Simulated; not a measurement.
# ZnS: second-harmonic generation and kin

How strongly does ZnS double the frequency of light? The cell comes from an older database entry, whose edges can differ from later determinations, mostly by under a per cent.

Program: an electronic-structure code. Level of theory: DFT, PBE, plane-wave PAW, default files, scalar-relativistic, independent-particle optical response without local fields. Results are calculated unless marked as measured.

The database entry behind the starting cell differs from later determinations by our own check (about 0.1 % short), so it need not match the best structure at ambient conditions.

### 1. Set-up

Symmetry: F-43m, No. 216, cubic system. The conventional cell has a = 5.404 Å, b = 5.404 Å, c = 5.404 Å, α = 90.00°, β = 90.00°, γ = 90.00°. Nearest to Zn lie 4 S at 2.34 Å. Nearest to S lie 4 Zn at 2.34 Å. Farther neighbours and most contacts between anions are not listed.

### 2. Ground state and bands

The self-consistent density comes first; it also tells whether there is a gap, which decides the occupations and the need for a Drude term.

This step: DFT, PBE, plane-wave PAW, default files, scalar-relativistic, ground state.

Contents of input.yaml:

```yaml
crystal:
  lattice:
    - [0.0, 2.702, 2.702]
    - [2.702, 0.0, 2.702]
    - [2.702, 2.702, 0.0]
  atoms:
    - { symbol: Zn, position: [0.75, 0.75, 0.75] }
    - { symbol: S, position: [0.0, 0.0, 0.0] }
kpoints:
  mp_grid: { grid: [7, 7, 7] }
  band_path:
    path:
      - [[0.0, 0.0, 0.0], [0.5, 0.0, 0.5], [0.5, 0.25, 0.75], [0.375, 0.375, 0.75], [0.0, 0.0, 0.0], [0.5, 0.5, 0.5], [0.625, 0.25, 0.625], [0.5, 0.25, 0.75], [0.5, 0.5, 0.5], [0.375, 0.375, 0.75]]
      - [[0.625, 0.25, 0.625], [0.5, 0.0, 0.5]]
    npoints: 7
scf:
  occupations: { method: fermi_dirac, width: 0.05 }
  n_extra_bands: 6
hamiltonian:
  xc: pbe
  pseudopotentials: { kind: paw }
output:
  forces: true
  stress: true
  populations: true
  write_bands: true
  write_density: true
  write_potential: true
  elf: true
  volumetric_format: npy
```

Launch:

```sh
dft run input.yaml --threads 4 --pin off --max-ram 8192MiB --backend cpu --events-out ev --progress --plain --runs-dir out
```

Numbers of over 12 decimals in the logs are rounded to 6 here.

What it wrote:

```text
[...]
Crystal: 2 atoms, lattice volume = 39.454 Å³
Basis set: ecut = 420 eV, 749 PW (Γ), exchange–correlation on 54×54×54 points (8 copies of the dense FFT grid, shifted against one another)
Bands: 15, of which v1, the nominal top of the filled ones, is band 9 counted from 1 (8 counted from 0)
[...]
Space group: F-43m (ITA 216), of the structure as read, at distance tolerance 3.4e-5 Å
k-points: 20 of 343 (time reversal used)
[...]
preconditioner: auto → none  [insulator: Δε(μ)=2.102 eV  Ē_g=13.920 eV  σ=0.050 eV  W_gap=1.00  n_scr=14 (ndim 8)  ℏωp=25.1 eV  f_vac=0.026  D(μ)=0.00/eV (n_scr^D=0)  ε∞_Penn≈4.2]
[...]
SCF 1 converged in 6 iterations: F = -4222.729281 eV  dr2 = 1.96e-9
[...]
SCF converged after 6 iterations
Free energy (F): -4222.729281 eV
[...]
Fermi energy:    6.872825 eV
[...]
```

Wall time 0.87 s (4 threads of Arm Neoverse V2, shared host); peak memory 0.3 GiB; 2.9 s of CPU time.

Numbers from this step:

```
free energy                  : -4222.7293 eV
Fermi energy                 : 6.873 eV
gap by band count            : 2.109 eV
electrons                    : 18
symmetry operations          : 24
pressure                     : 1.602 GPa
gap on the k-mesh            : 2.109 eV
volume                       : 39.45 Å³
gap on the path              : 2.109 eV
least direct gap on the path : 2.109 eV
```

There is a gap, 2.11 eV on the path. The cell is left with a pressure of 1.6 GPa, as it stands unrelaxed at this level.

### 3. Spectrum

The spectrum is a sum over vertical transitions between filled and empty bands at the fixed density, so many empty bands are needed.

This step: DFT, PBE, plane-wave PAW, default files, scalar-relativistic, independent-particle optical response without local fields.

input.yaml, the sections that differ from step 2:

```yaml
kpoints:
  mp_grid: { grid: [7, 7, 7] }
scf:
  occupations: { method: fixed }
output:
  optics:
    e_range: [0, 20]
    de: 0.05
    sigma: 0.1
    nscf_kmesh: { grid: [10, 10, 10] }
    bands: { spectra_wanted_up_to: 20 }
# crystal, hamiltonian: as in step 2
```

What it wrote:

```text
[...]
Crystal: 2 atoms, lattice volume = 39.454 Å³
Basis set: ecut = 420 eV, 749 PW (Γ)
Bands: 13, of which v1, the nominal top of the filled ones, is band 9 counted from 1 (8 counted from 0)
Symmetry: 24 space group operations
[...]
k-points: 20 of 343 (time reversal used)
[...]
SCF iter   1: F=—  HF=-4222.729199 eV  |F-HF|=—  |Δ(HF+E_count)|=         —  Δρ=5.74e-4  dr2=1.66e-4  ethr=1.77e-3  ⟨swp⟩=4.8  Hψ=1387  notcnv=0  defer=36
[...]
SCF iter   8: F=-4222.729307 eV  HF=-4222.729307 eV  |F-HF|=0.00e0  |Δ(HF+E_count)|=  7.28e-12  Δρ=1.07e-7  dr2=3.64e-12  ethr=1.00e-12  ⟨swp⟩=4.5  Hψ=1068  notcnv=0
SCF 1 converged in 8 iterations: F = -4222.729307 eV  dr2 = 3.64e-12
[...]
NSCF: frozen V_eff on 47 k-points
[...]
output.optics: what the bands over the 30 summed would add to eps1, eps2 and the energy-loss function is held between a lower and an upper bound (8 Lanczos steps). eps1, eps2 and their loss function (loss_summed_bands) are given on every row as the summed bands alone make them. Along an axis, on a row where the two bounds hold the loss function to about 1 % of the greater of itself and 0.5 % of |1/eps|, its cell (loss_completed) is given, with the completed eps1 and eps2 that it is formed of (a cell that is left empty reads nan in the table and null in the record). The two bounds hold it so along every axis on all 401 rows up to 20.000 eV. [rest of the remark cut]
SCF converged after 8 iterations
Free energy (F): -4222.729307 eV
[...]
Internal energy: -4222.729307 eV  (E = F + TS)
E sigma→0 (E₀):  -4222.729307 eV
Fermi energy:    5.787483 eV
[...]
--- Band table (eV; the first three rows and the last of 20) ---
  k-point 0: bands = [... 5 lower, -0.0477, 5.7875, 5.7875, 5.7875, 7.8965, 12.1565, 12.1565, 12.1565]
  k-point 1: bands = [... 5 lower, -0.0496, 4.4329, 5.5997, 5.5997, 8.8514, 12.0833, 12.4715, 12.4715]
  k-point 2: bands = [... 5 lower, -0.0426, 2.4863, 5.2256, 5.2256, 9.2600, 12.8102, 12.8102, 13.0754]
  k-point 19: bands = [... 5 lower, 0.3156, 1.1926, 2.7459, 3.6312, 10.8807, 11.9858, 13.7353, 14.6872]
```

Elapsed: 6.3 s, on 4 threads; peak memory 0.56 GiB; 24 s of CPU time.

Read-outs, printed or worked out from the files:

```
electronic dielectric constant ε∞, mean over x, y and z (by symmetry where fewer were run)                                                          : 6.305
absorption onset, first axis (α over 10⁴ cm⁻¹, or the direct gap if that lies higher)                                                               : 2.145 eV
main peak of Im epsilon, first axis                                                                                                                 : 5.940 eV
photocurrent from vertical transitions in a film 500 nm thick on a perfect mirror (two passes), AM1.5G, no front reflection, all carriers collected : 11.35 mA/cm²
least direct gap on the mesh                                                                                                                        : 2.109 eV
bands summed                                                                                                                                        : 30
spectra valid up to                                                                                                                                 : 31.49 eV
program's estimate of the k-sum error in Im epsilon                                                                                                 : 0.09 %
electrons in the f-sum                                                                                                                              : 8.927
```

The Im ε, any direction has structure finer than the step of the table below, so its rows give means over 1 eV, whole bins alone (the curve runs from 0 to 20 eV). Peaks (eV: height): 6.0: 21.8, 7.4: 10.6.

Table of Im ε, any direction by photon energy; means over each step:

photon energy (eV), Im ε, any direction and a bar:
```
        1        0.0 
        2        0.2 #
        3        1.2 ###
        4        4.0 #########
        5        5.5 #############
        6       13.1 ##############################
        7        7.8 ##################
        8        7.4 #################
        9        3.8 #########
       10        2.6 ######
       11        2.1 #####
       12        1.6 ####
       13        1.1 ###
       14        0.9 ##
       15        0.6 #
       16        0.5 #
       17        0.4 #
       18        0.4 #
       19        0.4 #
```

### 4. Second-order susceptibility

Perturbation theory gives the static χ(2) as a third derivative of the energy, with local fields and without empty bands; it vanishes with a centre of inversion.

This step: DFT, PBE, plane-wave PAW, default files, scalar-relativistic, static second-order response by perturbation theory.

input.yaml, the sections that differ from step 3:

```yaml
dielectric:
  raman: true
# crystal, kpoints, scf, hamiltonian: as in step 3
# output: removed
```

What it wrote:

```text
[...]
Crystal: 2 atoms, lattice volume = 39.454 Å³
Basis set: ecut = 420 eV, 749 PW (Γ), exchange–correlation on 54×54×54 points (8 copies of the dense FFT grid, shifted against one another)
Bands: 13, of which v1, the nominal top of the filled ones, is band 9 counted from 1 (8 counted from 0)
[...]
k-points: 64 of 343 (irreducible under 4 space group operations, time reversal used)
[...]
SCF 1 converged in 7 iterations: F = -4222.729281 eV  dr2 = 7.46e-11
[...]
DFPT response loops at Γ: preconditioner auto → none (the input reference at scf.mixing.eps_inf says where Resta's filter doesn't serve); β = 0.50; Broyden in place of MSR1
[...]
Bands: 10, of which v1, the nominal top of the filled ones, is band 9 counted from 1 (8 counted from 0)
k-points: 60
[...]
SCF 1 converged in 6 iterations: F = -4222.729849 eV  dr2 = 1.87e-11
[...]
SCF converged after 7 iterations
Free energy (F): -4222.729281 eV
[...]
Fermi energy:    5.787483 eV
[...]
ε∞ (high-frequency dielectric tensor):
[...]
solved inside a basis spanned on kpoints, on 8×8×8 k-points transformed towards the longest dipole: ε∞ is read to err by 1.5e-2, Z* by 1.3e-2 e (field_mesh: kpoints solves on kpoints); Z* is corrected for what the basis lacks
[...]
```

Elapsed: 36 s, on 4 threads; peak memory 0.65 GiB.

This step gave:

```
largest chi(2) component at low energy : 28.03 pm/V
```

Static second-order susceptibility; symmetry ties some of these components together. Chi2, by row:

```csv
component,χ(2) (pm/V),d (pm/V)
xyz,28.03,14.02
```

### 5. What came out

* gap on the path: 2.11 eV
* least direct gap on the path: 2.11 eV
* electronic dielectric constant ε∞, mean over x, y and z (by symmetry where fewer were run) (independent particles): 6.30
* absorption onset, first axis (α over 10⁴ cm⁻¹, or the direct gap if that lies higher): 2.14 eV
* main peak of Im epsilon, first axis: 5.94 eV
* photocurrent from vertical transitions in a film 500 nm thick on a perfect mirror (two passes), AM1.5G, no front reflection, all carriers collected: 11.3 mA/cm²
* largest chi(2) component at low energy (second-order susceptibility): 28.0 pm/V

What this shows: The largest component at low energy is 28.0 pm/V. In the base spectrum excitons and phonon-assisted transitions are missing, and so are local fields; PBE gaps are as a rule too small, which pulls the onset down and ε∞ up. In the base run ε includes the program's bounded estimate of what the bands above those summed add.

[Logs are printed without paths, hosts, clocks, repeated set-up lines and the standing remarks that a program may print on its own settings, such as how far it seeks lower states.]

[Hosts, paths, dates, database ids (printed as entryN), source tags and the programs' standing remarks are cut or masked in the printed files.]
